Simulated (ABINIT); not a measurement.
# Beyond one shot: Li2HN (R3m), part 2 of 3

Wanted: G0W0 and self-consistent gaps of Li2HN (R3m), with the cost of the cycles.

ABINIT 10.8.3; PBEsol and many-body steps on it, plane waves. Known limits of the many-body steps: not at the basis limit; coarse k mesh.

So far. Step 5 (evGW0, cycle 1): Against G0W0 in ABINIT (4×4×4 mesh, 37 bands, screening to 106.1 eV, Godby-Needs plasmon pole), the gap moves by +0.372 eV. This first cycle still uses the starting levels; it takes the full correction, at all points of the mesh, and its linearised value is 3.914 eV. Step 6 (evGW0, cycle 2): Against the cycle before, the gap moves by −0.079 eV.

**7. evGW0, cycle 3**

Level of this step: evGW0 on PBEsol, plane waves, norm-conserving pseudopotentials (ABINIT).

Input file run.abi:

```
acell 3*1.0 Angstrom
rprim 
  1.801550854310 1.040125870694 3.032341226900
  -1.801550854310 1.040125870694 3.032341226900
  0.000000000000 -2.080251741389 3.032341226900
ntypat 3
znucl 3 1 7
natom 4
typat 1 1 2 3
xred 
  0.282210000000 0.282210000000 0.282210000000
  0.747246000000 0.747246000000 0.747246000000
  0.088517000000 0.088517000000 0.088517000000
  0.975026000000 0.975026000000 0.975026000000
pp_dirpath "pseudos"
pseudos "Li.upf, H.upf, N.upf"
ecut 36
ngkpt 4 4 4
nshiftk 1
shiftk 0 0 0
kptopt 1
chksymbreak 0
istwfk *1
occopt 1
irdwfk 1
optdriver 4
nband 37
gwcalctyp 10
ecutsigx 36
symsigma 1
nkptgw 13
kptgw 
  0.0000000000 0.0000000000 0.0000000000
  0.2500000000 0.0000000000 0.0000000000
  0.5000000000 0.0000000000 0.0000000000
  0.2500000000 0.2500000000 0.0000000000
  0.5000000000 0.2500000000 0.0000000000
  -0.2500000000 0.2500000000 0.0000000000
  0.5000000000 0.5000000000 0.0000000000
  0.2500000000 0.2500000000 0.2500000000
  0.5000000000 0.2500000000 0.2500000000
  -0.2500000000 0.2500000000 0.2500000000
  0.5000000000 0.5000000000 0.2500000000
  -0.2500000000 0.5000000000 0.2500000000
  0.5000000000 0.5000000000 0.5000000000
bdgw 
  1 10
  1 10
  1 10
  1 10
  1 10
  1 10
  1 10
  1 10
  1 10
  1 10
  1 10
  1 10
  1 10
ecuteps 3.9
irdscr 1
ppmodel 1
irdqps 1
indata_prefix "in"
outdata_prefix "out"
tmpdata_prefix "tmp"
```

The run is started by

```
$ OMP_NUM_THREADS=1 mpirun -n 4 abinit run.abi > log
```

What it wrote:

```text
.Version 10.8.3 of ABINIT. v10.8.2 released Aug 2026.

 Symmetries : space group R3 m (#160); Bravais hR (rhombohedral)
[... echo of the input left out ...]
== DATASET  1 ==================================================================
-   mpi_nproc: 4, omp_nthreads: 1 (-1 if OMP is not activated)

--- !DatasetInfo
iteration_state: {dtset: 1, }
dimensions: {natom: 4, nkpt: 13, mband: 37, nsppol: 1, nspinor: 1, nspden: 1, mpw: 2393, }
cutoff_energies: {ecut:  36.0, pawecutdg:  -1.0, }
[...]
.  kptgw no:  3; Maximum DeltaE = (  -0.060  -0.019) for band index:  3
[...]
.  kptgw no: 12; Maximum DeltaE = (  -0.051  -0.001) for band index:  3
.  kptgw no: 13; Maximum DeltaE = (   0.032  -0.026) for band index:  3

== END DATASET(S) ==============================================================
================================================================================

 -outvars: echo values of variables after computation  --------
           etotal      0.0000000000E+00
            nband          37
             nkpt          13
          spgroup         160
 [... the other variables as echoed above ...]

 Calculation completed.
```

It took 18 s on 4 MPI ranks of Arm Neoverse V2, shared host; peak memory 0.95 GiB; 72 s of CPU time.

This step gave:

```
quasiparticle gap on the mesh                         : 4.202 eV
gap of the density functional on the mesh             : 2.408 eV
k of the valence top                                  : 0, 0, 0
k of the conduction bottom                            : 0, 0, 0
least direct quasiparticle gap on the computed points : 4.202 eV
```

Against the cycle before, the gap moves by −0.005 eV.

**8. Screening, 4×4×4 mesh, 37 bands, screening to 106.1 eV**

This step: RPA screening on PBEsol, plane waves, norm-conserving pseudopotentials.

Input file run.abi:

```
acell 3*1.0 Angstrom
rprim 
  1.801550854310 1.040125870694 3.032341226900
  -1.801550854310 1.040125870694 3.032341226900
  0.000000000000 -2.080251741389 3.032341226900
ntypat 3
znucl 3 1 7
natom 4
typat 1 1 2 3
xred 
  0.282210000000 0.282210000000 0.282210000000
  0.747246000000 0.747246000000 0.747246000000
  0.088517000000 0.088517000000 0.088517000000
  0.975026000000 0.975026000000 0.975026000000
pp_dirpath "pseudos"
pseudos "Li.upf, H.upf, N.upf"
ecut 36
ngkpt 4 4 4
nshiftk 1
shiftk 0 0 0
kptopt 1
chksymbreak 0
istwfk *1
occopt 1
irdwfk 1
optdriver 3
nband 37
ecuteps 3.9
inclvkb 2
awtr 1
symchi 1
gwcalctyp 10
mbpt_sciss 2.155 eV
nqptdm 1
qptdm 
  0 0 0
indata_prefix "in"
outdata_prefix "out"
tmpdata_prefix "tmp"
```

What it wrote:

```text
.Version 10.8.3 of ABINIT. v10.8.2 released Aug 2026.

 Symmetries : space group R3 m (#160); Bravais hR (rhombohedral)
[... echo of the input left out ...]
== DATASET  1 ==================================================================
-   mpi_nproc: 4, omp_nthreads: 1 (-1 if OMP is not activated)

--- !DatasetInfo
iteration_state: {dtset: 1, }
dimensions: {natom: 4, nkpt: 13, mband: 37, nsppol: 1, nspinor: 1, nspden: 1, mpw: 2393, }
cutoff_energies: {ecut:  36.0, pawecutdg:  -1.0, }
electrons: {nelect:   1.20000000E+01, charge:   0.00000000E+00, occopt:   1.00000000E+00, tsmear:   1.00000000E-02, }

 SCREENING: Calculation of the susceptibility and dielectric matrices

 Based on a program developped by R.W. Godby, V. Olevano, G. Onida, and L. Reining.
 Incorporated in ABINIT by V. Olevano, G.-M. Rignanese, and M. Torrent.
.Using double precision arithmetic ; gwpc =  8

[... cell and pseudopotentials left out ...]
--------------------------------------------------------------------------------

 ==== K-mesh for the wavefunctions ====
 Number of points in the irreducible wedge :    13
[... list of points left out ...]
 Together with  6 symmetry operations and time-reversal symmetry
 yields    64 points in the full Brillouin Zone.

 ==== Q-mesh for the screening function ====
 Number of points in the irreducible wedge :    13
[... list of points left out ...]
 Together with  6 symmetry operations and time-reversal symmetry
 yields    64 points in the full Brillouin Zone.

 setmesh: FFT mesh size selected  =    25x   25x   25
          total number of points  =        15625

 vcoul_init : cutoff-mode = AUXILIARY_FUNCTION
 q-points for optical limit:   1
     1)      0.000010    0.000020    0.000030

 Dielectric matrix will be calculated only for some
 selected q points provided by the user through the input variables
 nqptdm and qptdm

- screening: taking advantage of time-reversal symmetry
- Maximum band index for partially occupied states nbvw = 6
- Remaining bands to be divided among processors   nbcw = 31
- Number of bands treated by each node ~7

 rdqps: reading QP wavefunctions of the previous step
        looking for file in_QPS
 file not found, 1st iteration initialized with KS eigenelements

 screening : performing a first self-consistency
 update of the energies in W by a scissor operator
 applying a scissor operator of [eV] :   2.155

 Number of electrons calculated from density =   12.0000; Expected =   12.0000
 average of density, n =  0.052158
 r_s =    1.6603
 omega_plasma =   22.0301 [eV]

 calculating chi0 at frequencies [eV] :
  1    0.000000E+00    0.000000E+00
  2    0.000000E+00    2.203013E+01

--------------------------------------------------------------------------------
  q-point number  1        q = ( 0.000000, 0.000000, 0.000000) [r.l.u.]
--------------------------------------------------------------------------------
[... chi0 elements left out ...]
 For q-point:  0.000010 0.000020 0.000030
  dielectric constant =   3.0352
  dielectric constant without local fields =   3.3827

  Average fulfillment of the sum rule on Im[epsilon] for q-point    1 :     55.17  [%]
[... wings left out ...]
== END DATASET(S) ==============================================================
================================================================================

 -outvars: echo values of variables after computation  --------
           etotal      0.0000000000E+00
            nband          37
             nkpt          13
          spgroup         160
 [... the other variables as echoed above ...]

 Calculation completed.
```

Wall time 2.1 s (4 MPI ranks); peak memory 0.12 GiB.

Numbers from this step:

```yaml
eps_infinity_with_local_fields_on_this_mesh_along_the_program_s_q_direction: 3.035
the_same_without_local_fields: 3.383
plasma_frequency: 22.03 eV
plane_waves_in_the_screening_matrix: 71
```

This screening uses the functional's bands under a rigid shift, the mean opening of the cycle before.

**9. Screening, 4×4×4 mesh, 37 bands, screening to 106.1 eV**

This step: RPA screening on PBEsol from quasiparticle energies, plane waves, norm-conserving pseudopotentials.

run.abi: that of step 8 with these lines changed.

```diff
@@ -31,7 +31,18 @@
 symchi 1
+irdqps 1
 gwcalctyp 10
-mbpt_sciss 2.155 eV
-nqptdm 1
+nqptdm 12
 qptdm 
-  0 0 0
+  0.2500000000 0.0000000000 0.0000000000
+  0.5000000000 0.0000000000 0.0000000000
+  0.2500000000 0.2500000000 0.0000000000
+  0.5000000000 0.2500000000 0.0000000000
+  -0.2500000000 0.2500000000 0.0000000000
+  0.5000000000 0.5000000000 0.0000000000
+  0.2500000000 0.2500000000 0.2500000000
+  0.5000000000 0.2500000000 0.2500000000
+  -0.2500000000 0.2500000000 0.2500000000
+  0.5000000000 0.5000000000 0.2500000000
+  -0.2500000000 0.5000000000 0.2500000000
+  0.5000000000 0.5000000000 0.5000000000
 indata_prefix "in"
```

Input file mrgscr.stdin:

```
2
merged
q0_SCR
out_SCR
1
```

The run is started by

```
$ OMP_NUM_THREADS=1 mpirun -n 4 abinit run.abi > log; mrgscr < mrgscr.stdin
```

What it wrote:

```text
.Version 10.8.3 of ABINIT. v10.8.2 released Aug 2026.

 Symmetries : space group R3 m (#160); Bravais hR (rhombohedral)
[... echo of the input left out ...]
== DATASET  1 ==================================================================
-   mpi_nproc: 4, omp_nthreads: 1 (-1 if OMP is not activated)

--- !DatasetInfo
iteration_state: {dtset: 1, }
dimensions: {natom: 4, nkpt: 13, mband: 37, nsppol: 1, nspinor: 1, nspden: 1, mpw: 2393, }
cutoff_energies: {ecut:  36.0, pawecutdg:  -1.0, }
[...]
q-point number  1        q = ( 0.250000, 0.000000, 0.000000) [r.l.u.]
--------------------------------------------------------------------------------
[... chi0 elements left out ...]
  Average fulfillment of the sum rule on Im[epsilon] for q-point    2 :     78.13  [%]

--------------------------------------------------------------------------------
  q-point number  2        q = ( 0.500000, 0.000000, 0.000000) [r.l.u.]
--------------------------------------------------------------------------------
[... chi0 elements left out ...]
  Average fulfillment of the sum rule on Im[epsilon] for q-point    3 :     69.26  [%]

 [... 10 further q-points ...]
```

It took 4.7 s on 4 MPI ranks; peak memory 0.49 GiB.

Numbers from this step:

* plasma frequency: 22.03 eV
* plane waves in the screening matrix: 71

This screening reads the quasiparticle levels of the cycle before.

**10. evGW, cycle 1**

This step: evGW on PBEsol, plane waves, norm-conserving pseudopotentials.

run.abi: that of step 9 with these lines changed.

```diff
@@ -25,12 +25,10 @@
 irdwfk 1
-optdriver 3
+optdriver 4
 nband 37
-ecuteps 3.9
-inclvkb 2
-awtr 1
-symchi 1
-irdqps 1
 gwcalctyp 10
-nqptdm 12
-qptdm 
+ecutsigx 36
+symsigma 1
+nkptgw 13
+kptgw 
+  0.0000000000 0.0000000000 0.0000000000
   0.2500000000 0.0000000000 0.0000000000
@@ -47,2 +45,20 @@
   0.5000000000 0.5000000000 0.5000000000
+bdgw 
+  1 10
+  1 10
+  1 10
+  1 10
+  1 10
+  1 10
+  1 10
+  1 10
+  1 10
+  1 10
+  1 10
+  1 10
+  1 10
+ecuteps 3.9
+irdscr 1
+ppmodel 1
+irdqps 1
 indata_prefix "in"
```

The run is started by

```
$ OMP_NUM_THREADS=1 mpirun -n 4 abinit run.abi > log
```

What it wrote:

```text
.Version 10.8.3 of ABINIT. v10.8.2 released Aug 2026.

 Symmetries : space group R3 m (#160); Bravais hR (rhombohedral)
[... echo of the input left out ...]
== DATASET  1 ==================================================================
-   mpi_nproc: 4, omp_nthreads: 1 (-1 if OMP is not activated)

--- !DatasetInfo
iteration_state: {dtset: 1, }
dimensions: {natom: 4, nkpt: 13, mband: 37, nsppol: 1, nspinor: 1, nspden: 1, mpw: 2393, }
cutoff_energies: {ecut:  36.0, pawecutdg:  -1.0, }
[...]
.  kptgw no:  3; Maximum DeltaE = (  -0.560   0.005) for band index:  3
[...]
.  kptgw no: 12; Maximum DeltaE = (  -0.557   0.003) for band index:  3
.  kptgw no: 13; Maximum DeltaE = (  -0.572  -0.086) for band index:  3

== END DATASET(S) ==============================================================
================================================================================

 -outvars: echo values of variables after computation  --------
           etotal      0.0000000000E+00
            nband          37
             nkpt          13
          spgroup         160
 [... the other variables as echoed above ...]

 Calculation completed.
```

The job ended after 18 s (4 MPI ranks; peak memory 0.95 GiB).

This step gave:

```
quasiparticle gap on the mesh                         : 4.726 eV
gap of the density functional on the mesh             : 2.408 eV
k of the valence top                                  : 0, 0, 0
k of the conduction bottom                            : 0, 0, 0
least direct quasiparticle gap on the computed points : 4.726 eV
```

Against G0W0 in ABINIT (4×4×4 mesh, 37 bands, screening to 106.1 eV, Godby-Needs plasmon pole), the gap moves by +0.812 eV.

**11. Screening, 4×4×4 mesh, 37 bands, screening to 106.1 eV**

This step: RPA screening on PBEsol, plane waves, norm-conserving pseudopotentials.

Input file run.abi:

```
acell 3*1.0 Angstrom
rprim 
  1.801550854310 1.040125870694 3.032341226900
  -1.801550854310 1.040125870694 3.032341226900
  0.000000000000 -2.080251741389 3.032341226900
ntypat 3
znucl 3 1 7
natom 4
typat 1 1 2 3
xred 
  0.282210000000 0.282210000000 0.282210000000
  0.747246000000 0.747246000000 0.747246000000
  0.088517000000 0.088517000000 0.088517000000
  0.975026000000 0.975026000000 0.975026000000
pp_dirpath "pseudos"
pseudos "Li.upf, H.upf, N.upf"
ecut 36
ngkpt 4 4 4
nshiftk 1
shiftk 0 0 0
kptopt 1
chksymbreak 0
istwfk *1
occopt 1
irdwfk 1
optdriver 3
nband 37
ecuteps 3.9
inclvkb 2
awtr 1
symchi 1
gwcalctyp 10
mbpt_sciss 2.722 eV
nqptdm 1
qptdm 
  0 0 0
indata_prefix "in"
outdata_prefix "out"
tmpdata_prefix "tmp"
```

What it wrote:

```text
.Version 10.8.3 of ABINIT. v10.8.2 released Aug 2026.

 Symmetries : space group R3 m (#160); Bravais hR (rhombohedral)
[... echo of the input left out ...]
== DATASET  1 ==================================================================
-   mpi_nproc: 4, omp_nthreads: 1 (-1 if OMP is not activated)

--- !DatasetInfo
iteration_state: {dtset: 1, }
dimensions: {natom: 4, nkpt: 13, mband: 37, nsppol: 1, nspinor: 1, nspden: 1, mpw: 2393, }
cutoff_energies: {ecut:  36.0, pawecutdg:  -1.0, }
[...]
[... chi0 elements left out ...]
 For q-point:  0.000010 0.000020 0.000030
  dielectric constant =   2.9273
  dielectric constant without local fields =   3.2474

  Average fulfillment of the sum rule on Im[epsilon] for q-point    1 :     56.12  [%]
[... wings left out ...]
== END DATASET(S) ==============================================================
================================================================================

 -outvars: echo values of variables after computation  --------
           etotal      0.0000000000E+00
            nband          37
             nkpt          13
          spgroup         160
 [... the other variables as echoed above ...]

 Calculation completed.
```

It took 2.2 s on 4 MPI ranks; peak memory 0.12 GiB; 8.3 s of CPU time.

Numbers from this step:

```
ε∞ with local fields, on this mesh, along the program's q direction : 2.927
the same without local fields                                       : 3.247
plasma frequency                                                    : 22.03 eV
plane waves in the screening matrix                                 : 71
```

This screening uses the functional's bands under a rigid shift, the mean opening of the cycle before.

**12. Screening, 4×4×4 mesh, 37 bands, screening to 106.1 eV**

This step: RPA screening on PBEsol from quasiparticle energies, plane waves, norm-conserving pseudopotentials.

run.abi: that of step 11 with these lines changed.

```diff
@@ -31,7 +31,18 @@
 symchi 1
+irdqps 1
 gwcalctyp 10
-mbpt_sciss 2.722 eV
-nqptdm 1
+nqptdm 12
 qptdm 
-  0 0 0
+  0.2500000000 0.0000000000 0.0000000000
+  0.5000000000 0.0000000000 0.0000000000
+  0.2500000000 0.2500000000 0.0000000000
+  0.5000000000 0.2500000000 0.0000000000
+  -0.2500000000 0.2500000000 0.0000000000
+  0.5000000000 0.5000000000 0.0000000000
+  0.2500000000 0.2500000000 0.2500000000
+  0.5000000000 0.2500000000 0.2500000000
+  -0.2500000000 0.2500000000 0.2500000000
+  0.5000000000 0.5000000000 0.2500000000
+  -0.2500000000 0.5000000000 0.2500000000
+  0.5000000000 0.5000000000 0.5000000000
 indata_prefix "in"
```

mrgscr.stdin is that of step 9.

The run is started by

```
$ OMP_NUM_THREADS=1 mpirun -n 4 abinit run.abi > log; mrgscr < mrgscr.stdin
```

What it wrote:

```text
.Version 10.8.3 of ABINIT. v10.8.2 released Aug 2026.

 Symmetries : space group R3 m (#160); Bravais hR (rhombohedral)
[... echo of the input left out ...]
== DATASET  1 ==================================================================
-   mpi_nproc: 4, omp_nthreads: 1 (-1 if OMP is not activated)

--- !DatasetInfo
iteration_state: {dtset: 1, }
dimensions: {natom: 4, nkpt: 13, mband: 37, nsppol: 1, nspinor: 1, nspden: 1, mpw: 2393, }
cutoff_energies: {ecut:  36.0, pawecutdg:  -1.0, }
[...]
q-point number  1        q = ( 0.250000, 0.000000, 0.000000) [r.l.u.]
--------------------------------------------------------------------------------
[... chi0 elements left out ...]
  Average fulfillment of the sum rule on Im[epsilon] for q-point    2 :     80.09  [%]

--------------------------------------------------------------------------------
  q-point number  2        q = ( 0.500000, 0.000000, 0.000000) [r.l.u.]
--------------------------------------------------------------------------------
[... chi0 elements left out ...]
  Average fulfillment of the sum rule on Im[epsilon] for q-point    3 :     70.61  [%]

 [... 10 further q-points ...]
```

Elapsed: 4.7 s, on 4 MPI ranks; peak memory 0.49 GiB.

This step gave:

```yaml
plasma_frequency: 22.03 eV
plane_waves_in_the_screening_matrix: 71
```

This screening reads the quasiparticle levels of the cycle before.

**13. evGW, cycle 2**

This step: evGW on PBEsol, plane waves, norm-conserving pseudopotentials.

run.abi: that of step 12 with these lines changed.

```diff
@@ -25,12 +25,10 @@
 irdwfk 1
-optdriver 3
+optdriver 4
 nband 37
-ecuteps 3.9
-inclvkb 2
-awtr 1
-symchi 1
-irdqps 1
 gwcalctyp 10
-nqptdm 12
-qptdm 
+ecutsigx 36
+symsigma 1
+nkptgw 13
+kptgw 
+  0.0000000000 0.0000000000 0.0000000000
   0.2500000000 0.0000000000 0.0000000000
@@ -47,2 +45,20 @@
   0.5000000000 0.5000000000 0.5000000000
+bdgw 
+  1 10
+  1 10
+  1 10
+  1 10
+  1 10
+  1 10
+  1 10
+  1 10
+  1 10
+  1 10
+  1 10
+  1 10
+  1 10
+ecuteps 3.9
+irdscr 1
+ppmodel 1
+irdqps 1
 indata_prefix "in"
```

The run is started by

```
$ OMP_NUM_THREADS=1 mpirun -n 4 abinit run.abi > log
```

What it wrote:

```text
.Version 10.8.3 of ABINIT. v10.8.2 released Aug 2026.

 Symmetries : space group R3 m (#160); Bravais hR (rhombohedral)
[... echo of the input left out ...]
== DATASET  1 ==================================================================
-   mpi_nproc: 4, omp_nthreads: 1 (-1 if OMP is not activated)

--- !DatasetInfo
iteration_state: {dtset: 1, }
dimensions: {natom: 4, nkpt: 13, mband: 37, nsppol: 1, nspinor: 1, nspden: 1, mpw: 2393, }
cutoff_energies: {ecut:  36.0, pawecutdg:  -1.0, }
[...]
.  kptgw no:  3; Maximum DeltaE = (  -0.081  -0.015) for band index:  3
[...]
.  kptgw no: 12; Maximum DeltaE = (  -0.068   0.000) for band index:  2
.  kptgw no: 13; Maximum DeltaE = (  -0.092  -0.012) for band index:  3

== END DATASET(S) ==============================================================
================================================================================

 -outvars: echo values of variables after computation  --------
           etotal      0.0000000000E+00
            nband          37
             nkpt          13
          spgroup         160
 [... the other variables as echoed above ...]

 Calculation completed.
```

The job ended after 18 s (4 MPI ranks; peak memory 0.95 GiB).

Numbers from this step:

| Item | Value |
| --- | --- |
| quasiparticle gap on the mesh | 4.813 eV |
| gap of the density functional on the mesh | 2.408 eV |
| k of the valence top | 0, 0, 0 |
| k of the conduction bottom | 0, 0, 0 |
| least direct quasiparticle gap on the computed points | 4.813 eV |

Against the cycle before, the gap moves by +0.087 eV.

(Part 2 of 3 ends here.)

[Paths, hosts, dates, memory and timing lines, banners, echoed tables and standing remarks are left out of the program output.]

[Logs are printed without paths, hosts, clocks, repeated set-up lines and the standing remarks that a program may print on its own settings, such as how far it seeks lower states.]

[Runs of the session that timed out or met a known fault of the program may be left out.]

[Hosts, paths, dates, database ids (printed as entryN), source tags and the programs' standing remarks are cut or masked in the printed files.]

[G0W0 gaps are taken among the corrected bands and points alone; a level outside them can change the order at an edge.]

[Where the unnamed code stands beside ABINIT at settings called matched, ABINIT's density can come from a denser mesh and the files from another edition; pairs whose starting gaps differed by over 0.03 eV were left out, so agreement reads better than it is.]
